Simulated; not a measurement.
## Pb2SO (model structure): convergence and level of theory in optics

Settings are changed, step by step, from a base run on Pb2SO (model structure). The cell was made here by substitution or stacking, whether or not such a phase is known. It was built so: 1 of the 2 S atoms of the cell replaced by O in the Cmcm structure of PbS.

Method: DFT, PBE, plane-wave PAW, default files, scalar-relativistic, independent-particle optical response without local fields.

## 1. The structure

Symmetry: Amm2, No. 38, orthorhombic system. The conventional cell has a = 3.980 Å, b = 3.869 Å, c = 11.145 Å, α = 90.00°, β = 90.00°, γ = 90.00°. Nearest to Pb lie 1 O at 2.50 Å and 4 S at 2.78 Å. Nearest to Pb lie 1 S at 2.50 Å and 4 O at 2.78 Å. Nearest to S lie 5 Pb at 2.50 to 2.78 Å. O has 5 Pb at 2.50 to 2.78 Å nearest. 1 of the 2 S atoms of the cell replaced by O in the Cmcm structure of PbS. Farther neighbours and most contacts between anions are not listed.

Coordinates:

```cif
data_structure
_symmetry_space_group_name_H-M 'P 1'
_symmetry_Int_Tables_number 1
_cell_length_a 5.8986
_cell_length_b 5.8986
_cell_length_c 3.9801
_cell_angle_alpha 90.000
_cell_angle_beta 90.000
_cell_angle_gamma 141.710
_cell_volume 85.81
loop_
_atom_site_label
_atom_site_type_symbol
_atom_site_fract_x
_atom_site_fract_y
_atom_site_fract_z
_atom_site_occupancy
Pb1 Pb 0.13056 0.86944 0.25000 1
Pb2 Pb 0.86944 0.13056 0.75000 1
S3 S 0.64520 0.35480 0.75000 1
O4 O 0.35480 0.64520 0.25000 1
```

## 2. Relaxation

The structure was built or cut out here, so it is relaxed before any spectrum is computed.

This step: DFT, PBE, plane-wave PAW, default files, scalar-relativistic, relaxation.

Input file input.yaml:

```yaml
crystal:
  lattice:
    - [1.93452174, -5.57238348, 0.0]
    - [1.93452174, 5.57238348, 0.0]
    - [0.0, 0.0, 3.98010946]
  atoms:
    - { symbol: Pb, position: [0.13056335, 0.86943665, 0.25] }
    - { symbol: Pb, position: [0.86943665, 0.13056335, 0.75] }
    - { symbol: S, position: [0.64520291, 0.35479709, 0.75] }
    - { symbol: O, position: [0.35479709, 0.64520291, 0.25] }
kpoints:
  mp_grid: { grid: [6, 6, 6] }
scf:
  occupations: { method: fermi_dirac, width: 0.05 }
hamiltonian:
  xc: pbe
  pseudopotentials: { kind: paw }
output:
  forces: true
  stress: true
relax:
  f_tol: 0.02
  max_steps: 50
  cell: {}
```

Run with:

```bash
$ dft run input.yaml --threads 2 --pin off --max-ram 5120MiB --backend cpu --events-out ev --progress --plain --runs-dir out
```

Numbers of over 12 decimals in the logs are rounded to 6 here.

The program printed:

```text
Engine: dft, x86_64-unknown-linux-gnu
Pseudopotentials: kind: paw
Pseudopotential: Pb, paw, valence charge 14, recommended cutoff 420 eV (normal), Pb.paw
Pseudopotential: S, paw, valence charge 6, recommended cutoff 420 eV (normal), S.paw
Pseudopotential: O, paw, valence charge 6, recommended cutoff 420 eV (normal), O.paw
Functional definition: PBE
  parameter kappa = 0.804
[...]
cell:  # Å, volume = 95.8200 Å³
    - [2.000138, -5.895662, 0.0]
    - [2.000138, 5.895662, 0.0]
    - [0.0, 0.0, 4.062877]
  atoms:
    - { symbol: Pb, position: [0.145869, 0.854131, 0.250000] }
    - { symbol: Pb, position: [0.871951, 0.128049, 0.75] }
    - { symbol: S, position: [0.645854, 0.354146, 0.75] }
    - { symbol: O, position: [0.336326, 0.663674, 0.250000] }
[key lines of the parts left out:]
SCF converged after 6 iterations
Free energy (F): -25282.252166 eV
Fermi energy:    8.265357 eV
P = ⅓ Tr σ = 0.0024 GPa (0.024 kbar)
```

Wall time 27 s (2 threads of AMD EPYC 9R45, shared host); peak memory 0.49 GiB.

The steps of the relaxation:

```tsv
step	energy less that of the first step (eV)	largest force component (eV/Å)	pressure (GPa)	volume (Å³)
1	0.0000	1.4411	4.79	85.81
2	-0.2981	0.6315	-0.20	91.81
3	-0.2889	0.9231	0.23	95.76
4	-0.3402	0.0476	0.28	93.71
5	-0.3404	0.0363	-0.13	94.67
6	-0.3406	0.0121	-0.03	94.63
7*	-0.3543	0.0123	0.18	94.63
8	-0.3544	0.0124	0.01	95.44
9	-0.3543	0.0067	0.01	95.71
10*	-0.3554	0.0067	0.02	95.71
11	-0.3553	0.0029	0.00	95.82
12*	-0.3554	0.0029	0.00	95.82
```

Relaxation steps marked * repeat the geometry before them on a plane-wave basis chosen anew for their cell, so energy and pressure can jump there. Relaxation step 3 was tried and not accepted.

The run keeps the 4 symmetry operations that it works with, so distortions that break them were not tested.

```tsv
conventional cell, symmetrised	before	after	change
a (Å)	3.980	4.063	+2.1 %
b (Å)	3.869	4.000	+3.4 %
c (Å)	11.145	11.791	+5.8 %
volume (Å³/atom)	21.45	23.96	+11.7 %
```

The atoms that moved most (Å, as changes of fractional coordinates times the final cell):

```tsv
atom	dx	dy	dz	length
O4	0.000	0.218	0.000	0.218
Pb1	0.000	-0.180	0.000	0.180
Pb2	0.000	-0.030	0.000	0.030
S3	0.000	-0.008	0.000	0.008
```

The relaxed structure:

```xyz
4
Lattice="2.0001 -5.8957 0.0000 2.0001 5.8957 0.0000 0.0000 0.0000 4.0629" Properties=species:S:1:pos:R:3 pbc="T T T"
Pb    2.0001    4.1757    1.0157
Pb    2.0001   -4.3858    3.0472
S     2.0001   -1.7198    3.0472
O     2.0001    1.9299    1.0157
```

The relaxation ends with a largest force component of 0.0029 eV/Å and a pressure of 0.00 GPa.

## 3. Spectrum

The spectrum is a sum over vertical transitions between filled and empty bands at the fixed density, so many empty bands are needed.

This step: DFT, PBE, plane-wave PAW, default files, scalar-relativistic, independent-particle optical response without local fields.

Input file input.yaml:

```yaml
crystal:
  lattice:
    - [2.0001379419, -5.8956615175, 0.0]
    - [2.0001379419, 5.8956615175, 0.0]
    - [0.0, 0.0, 4.0628773748]
  atoms:
    - { symbol: Pb, position: [0.1458687414, 0.8541312586, 0.25] }
    - { symbol: Pb, position: [0.8719513131, 0.1280486869, 0.75] }
    - { symbol: S, position: [0.6458543558, 0.3541456442, 0.75] }
    - { symbol: O, position: [0.3363255898, 0.6636744102, 0.25] }
kpoints:
  mp_grid: { grid: [6, 6, 6] }
scf:
  occupations: { method: fixed }
hamiltonian:
  xc: pbe
  pseudopotentials: { kind: paw }
output:
  optics:
    e_range: [0, 40]
    de: 0.05
    sigma: 0.15
    nscf_kmesh: { grid: [8, 8, 8] }
    bands: auto
```

The program printed:

```text
[...]
Crystal: 4 atoms, lattice volume = 95.820 Å³
Basis set: ecut = 420 eV, 1877 PW (Γ)
Bands: 24, of which v1, the nominal top of the filled ones, is band 20 counted from 1 (19 counted from 0)
[...]
k-points: 52 of 216 (time reversal used)
[...]
SCF 1 converged in 10 iterations: F = -25282.252169 eV  dr2 = 8.02e-12
[...]
SCF converged after 10 iterations
Free energy (F): -25282.252169 eV
[...]
Fermi energy:    8.103533 eV
[...]
(head of the table of spectra)
# eps_inf(xx yy zz) = 15.794198 11.176999 17.303495
# eps_inf_bands = all
# eps_inf_summed_bands(xx yy zz) = 15.763954 11.147321 17.273204
# eps_inf_completed(xx yy zz) = 15.794198 11.176999 17.303495
# k_sum = mesh_cells
# eps2_relative_error = 0.0009
# eps_inf_relative_error = 0.0037
# f_sum_n_eff(xx yy zz) = 41.204385 41.148468 41.177596 of n_electrons = 40.000000
# f_sum_n_eff_momentum_only(xx yy zz) = 26.105704 26.094199 26.100304
# n_bands = 96
# n_bands_set_by = photon_energy
# valid_up_to_ev = 41.646106
# evaluated_top_ev = 61.750000
# all_electron_strengths = true
# band_completion = completed
# lanczos_steps = 5
# wanted_up_to_ev = 31.305970
# change_inside_cells = 0.0003 (estimated)
```

Wall time 2.8 min (2 threads); peak memory 2.3 GiB.

Numbers from this step:

* electronic dielectric constant ε∞, mean over x, y and z (by symmetry where fewer were run): 14.76
* absorption onset, first axis (α over 10⁴ cm⁻¹, or the direct gap if that lies higher): 0.8309 eV
* main peak of Im epsilon, first axis: 3.110 eV
* centre of weight of the strongest loss peak in the window: 14.76 eV
* photocurrent from vertical transitions in a film 500 nm thick on a perfect mirror (two passes), AM1.5G, no front reflection, all carriers collected: 52.66 mA/cm²
* least direct gap on the mesh: 0.8309 eV
* bands summed: 96
* spectra valid up to: 41.65 eV
* program's estimate of the k-sum error in Im epsilon: 0.09 %
* electrons in the f-sum: 41.20

The Im ε has structure finer than the step of the table below, so its rows give means over 2 eV, whole bins alone (the curve runs from 0 to 36.5 eV). Peaks (eV: height): E ∥ x 1.2: 12.7, 3.1: 19.1; E ∥ y 1.2: 4.84, 3.8: 17.0; E ∥ z 1.1: 15.5, 3.0: 22.7.

Im ε against photon energy; means over each step:

```tsv
photon energy (eV)	E ∥ x	E ∥ y	E ∥ z
2	10.7	4.44	12.1
4	12.5	13.0	12.2
6	4.47	6.07	4.54
8	2.36	2.69	2.27
10	2.61	2.77	2.53
12	1.40	1.37	1.33
14	0.601	0.685	0.624
16	0.369	0.373	0.358
18	0.453	0.460	0.474
20	0.661	0.632	0.642
22	0.551	0.434	0.531
24	0.237	0.245	0.245
26	0.231	0.270	0.230
28	0.277	0.270	0.278
30	0.322	0.303	0.328
32	0.388	0.385	0.388
34	0.420	0.383	0.390
```

## 4. All-electron LAPW

The same functional with all electrons and no frozen core.

This step: DFT, PBE, all-electron LAPW, scalar-relativistic, independent-particle optical response without local fields.

input.yaml, as its differences from that of step 3:

```diff
@@ -16,9 +16,9 @@
   xc: pbe
-  pseudopotentials: { kind: paw }
+  pseudopotentials: { kind: all_electron, lapw: {} }
 output:
   optics:
-    e_range: [0, 40]
+    e_range: [0, 20]
     de: 0.05
     sigma: 0.15
-    nscf_kmesh: { grid: [8, 8, 8] }
-    bands: auto
+    nscf_kmesh: { grid: [12, 12, 10] }
+    bands: { spectra_wanted_up_to: 20 }
```

The program printed:

```text
[...]
Crystal: 4 atoms, lattice volume = 95.820 Å³
Basis set: ecut = 398.062398 eV, 1729 PW (Γ), FFT grids on a1+a2, a2, a3, exchange–correlation at level 2
Bands: 69, of which v1, the nominal top of the filled ones, is band 57 counted from 1 (56 counted from 0)
[...]
k-points: 52 of 216 (time reversal used)
[...]
SCF 1 converged in 15 iterations: F = -1149044.179035 eV  dr2 = 6.43e-12
[...]
SCF converged after 15 iterations
Free energy (F): -1149044.179035 eV
[...]
Fermi energy:    11.256400 eV
[...]
(head of the table of spectra)
# eps_inf(xx yy zz) = 15.781762 11.137824 16.631021
# eps_inf_bands = summed_not_served
# eps_inf_summed_bands(xx yy zz) = 15.781762 11.137824 16.631021
# eps_inf_relative_error = 0.0196
# f_sum_n_eff(xx yy zz) = 39.949209 40.153588 39.910812 of n_electrons = 114.000000
# n_bands = 117
# n_bands_set_by = photon_energy
# valid_up_to_ev = 33.802709
# evaluated_top_ev = 434.400000
```

Run time: 4.8 min. Hardware: 2 threads; peak memory 2.4 GiB.

Numbers from this step:

```
electronic dielectric constant ε∞, mean over x, y and z (by symmetry where fewer were run) : 14.52
centre of weight of the strongest loss peak in the window                                  : 14.91 eV
least direct gap on the mesh                                                               : 0.7885 eV
bands summed                                                                               : 117
spectra valid up to                                                                        : 33.80 eV
electrons in the f-sum                                                                     : 39.95
```

The sum runs over mesh points 0.15 Å⁻¹ apart with no interpolation, so peaks are partly noise of the mesh and static values carry its error.

The runs together, line E ∥ x. Table of Im ε, E ∥ x by photon energy; read off at these points:

```tsv
photon energy (eV)	base run	all-electron LAPW
0.0	0	0
1.2	12.7	11.4
1.3	12.2	12.6
2.0	8.88	8.00
3.1	19.1	18.1
3.2	18.6	18.1
4.0	11.6	10.5
6.0	4.10	4.26
8.0	2.33	2.15
10.0	2.90	2.93
12.0	1.44	1.45
14.0	0.597	0.579
16.0	0.359	0.387
18.0	0.445	0.452
20.0	0.632	0.643
22.0	0.606	-
24.0	0.229	-
26.0	0.230	-
28.0	0.272	-
30.0	0.312	-
32.0	0.399	-
34.0	0.415	-
36.0	0.420	-
```

ε∞ goes from 14.8 to 14.5, the least direct gap goes from 0.831 to 0.788 eV and the centre of weight of the strongest loss peak goes from 14.8 to 14.9 eV, at 1.7 times the base run's time. This run lacks the estimate for the higher bands; the summed bands alone gave 14.7 in the other. Part of this change is the error of a sum at mesh points without interpolation, not the method.

## 5. Spin-orbit coupling

Does spin-orbit coupling matter here? It needs spinor wave functions, so it costs several times more.

This step: DFT, PBE, plane-wave PAW, default files, with spin-orbit coupling, independent-particle optical response without local fields.

input.yaml, the sections that differ from step 4:

```yaml
hamiltonian:
  xc: pbe
  pseudopotentials: { kind: paw_fr }
magnetization:
  noncollinear: true
  spin_orbit: true
output:
  optics:
    e_range: [0, 15]
    de: 0.05
    sigma: 0.15
    nscf_kmesh: { grid: [8, 8, 8] }
    bands: { spectra_wanted_up_to: 15 }
# crystal, kpoints, scf: as in step 4
```

The program printed:

```text
[...]
Crystal: 4 atoms, lattice volume = 95.820 Å³
Basis set: ecut = 420 eV, 1877 PW (Γ)
Bands: 48, of which v1, the nominal top of the filled ones, is band 40 counted from 1 (39 counted from 0)
[...]
k-points: 52 of 216 (time reversal used)
[...]
SCF 1 converged in 14 iterations: F = -25359.225988 eV  dr2 = 3.29e-12
[...]
SCF converged after 14 iterations
Magnetization: |M| = 0.0000 μB,  M = (+0.0000, +0.0000, +0.0000) μB
[...]
Free energy (F): -25359.225988 eV
[...]
Fermi energy:    8.010004 eV
[...]
(head of the table of spectra)
# eps_inf(xx yy zz) = 19.852827 12.486909 22.568775
# eps_inf_bands = all
# eps_inf_summed_bands(xx yy zz) = 19.728934 12.360248 22.444256
# eps_inf_completed(xx yy zz) = 19.852827 12.486909 22.568775
# k_sum = mesh_cells
# eps2_relative_error = 0.0017
# eps_inf_relative_error = 0.0037
# f_sum_n_eff(xx yy zz) = 27.561092 27.337289 27.456994 of n_electrons = 40.000000
# f_sum_n_eff_momentum_only(xx yy zz) = 21.429542 21.345026 21.411796
# n_bands = 110
# n_bands_set_by = photon_energy
# valid_up_to_ev = 23.748052
# evaluated_top_ev = 44.350000
# all_electron_strengths = true
# band_completion = completed
# lanczos_steps = 9
# wanted_up_to_ev = 15.000000
# change_inside_cells = 0.0008 (estimated)
```

It took 9.6 min on 2 threads; peak memory 3.5 GiB.

This step gave:

- electronic dielectric constant ε∞, mean over x, y and z (by symmetry where fewer were run): 18.30
- absorption onset, first axis (α over 10⁴ cm⁻¹, or the direct gap if that lies higher): 0.5080 eV
- main peak of Im epsilon, first axis: 2.979 eV
- photocurrent from vertical transitions in a film 500 nm thick on a perfect mirror (two passes), AM1.5G, no front reflection, all carriers collected: 65.25 mA/cm²
- least direct gap on the mesh: 0.5080 eV
- bands summed: 110
- spectra valid up to: 23.75 eV
- program's estimate of the k-sum error in Im epsilon: 0.17 %
- electrons in the f-sum: 27.56

The runs together, line E ∥ x. Im ε, E ∥ x against photon energy; read off at these points:

```tsv
photon energy (eV)	base run	spin-orbit coupling
0.0	0	0
1.0	8.18	13.4
1.2	12.7	12.4
2.0	8.88	12.8
3.0	18.3	18.8
3.1	19.1	18.0
4.0	11.6	8.69
6.0	4.10	4.15
8.0	2.33	2.70
10.0	2.90	2.69
12.0	1.44	1.29
14.0	0.597	0.627
16.0	0.359	-
18.0	0.445	-
20.0	0.632	-
22.0	0.606	-
24.0	0.229	-
26.0	0.230	-
28.0	0.272	-
30.0	0.312	-
32.0	0.399	-
34.0	0.415	-
36.0	0.420	-
```

ε∞ goes from 14.8 to 18.3, the least direct gap goes from 0.831 to 0.508 eV, the onset goes from 0.831 to 0.508 eV and the main peak goes from 3.11 to 2.98 eV, at 3.4 times the base run's time.

## 6. Functional r2SCAN

Against step 3, at the same geometry, the functional and the cutoff change.

One rung up from the GGA: a meta-GGA.

This step: DFT, r2SCAN, plane-wave PAW, default files, scalar-relativistic, independent-particle optical response without local fields.

input.yaml, the sections that differ from step 5:

```yaml
hamiltonian:
  xc: r2scan
  pseudopotentials: { kind: paw }
output:
  optics:
    e_range: [0, 40]
    de: 0.05
    sigma: 0.15
    nscf_kmesh: { grid: [8, 8, 8] }
    bands: auto
# crystal, kpoints, scf: as in step 5
# magnetization: removed
```

Total energies of two functionals don't compare. The cutoff isn't typed and follows the default for these files.

The program printed:

```text
[...]
Crystal: 4 atoms, lattice volume = 95.820 Å³
Basis set: ecut = 500 eV, 2453 PW (Γ), exchange–correlation on 192×192×120 points (64 copies of the dense FFT grid, shifted against one another)
Bands: 24, of which v1, the nominal top of the filled ones, is band 20 counted from 1 (19 counted from 0)
[...]
k-points: 52 of 216 (time reversal used)
[...]
SCF 1 converged in 11 iterations: F = -25316.312652 eV  dr2 = 3.91e-12
[...]
SCF converged after 11 iterations
Free energy (F): -25316.312652 eV
[...]
Fermi energy:    7.949690 eV
[...]
(head of the table of spectra)
# eps_inf(xx yy zz) = 12.495307 9.421660 13.495082
# eps_inf_bands = all
# eps_inf_summed_bands(xx yy zz) = 12.466766 9.393468 13.466488
# eps_inf_completed(xx yy zz) = 12.495307 9.421660 13.495082
# k_sum = mesh_cells
# eps2_relative_error = 0.0008
# eps_inf_relative_error = 0.0038
# f_sum_n_eff(xx yy zz) = 43.071566 42.950330 43.042875 of n_electrons = 40.000000
# f_sum_n_eff_momentum_only(xx yy zz) = 24.924311 24.905280 24.921722
# n_bands = 96
# n_bands_set_by = photon_energy
# valid_up_to_ev = 43.275937
# evaluated_top_ev = 64.450000
# all_electron_strengths = true
# band_completion = completed
# lanczos_steps = 5
# wanted_up_to_ev = 31.305970
# change_inside_cells = 0.0002 (estimated)
```

The job ended after 4.8 min (2 threads; peak memory 2.9 GiB).

This step gave:

```
electronic dielectric constant ε∞, mean over x, y and z (by symmetry where fewer were run)                                                          : 11.80
absorption onset, first axis (α over 10⁴ cm⁻¹, or the direct gap if that lies higher)                                                               : 1.057 eV
main peak of Im epsilon, first axis                                                                                                                 : 3.487 eV
centre of weight of the strongest loss peak in the window                                                                                           : 15.31 eV
photocurrent from vertical transitions in a film 500 nm thick on a perfect mirror (two passes), AM1.5G, no front reflection, all carriers collected : 45.23 mA/cm²
least direct gap on the mesh                                                                                                                        : 1.057 eV
bands summed                                                                                                                                        : 96
spectra valid up to                                                                                                                                 : 43.28 eV
program's estimate of the k-sum error in Im epsilon                                                                                                 : 0.08 %
electrons in the f-sum                                                                                                                              : 43.07
```

[end of part 1 of 2]

[Logs are printed without paths, hosts, clocks, repeated set-up lines and the standing remarks that a program may print on its own settings, such as how far it seeks lower states.]

[Hosts, paths, dates, database ids (printed as entryN), source tags and the programs' standing remarks are cut or masked in the printed files.]
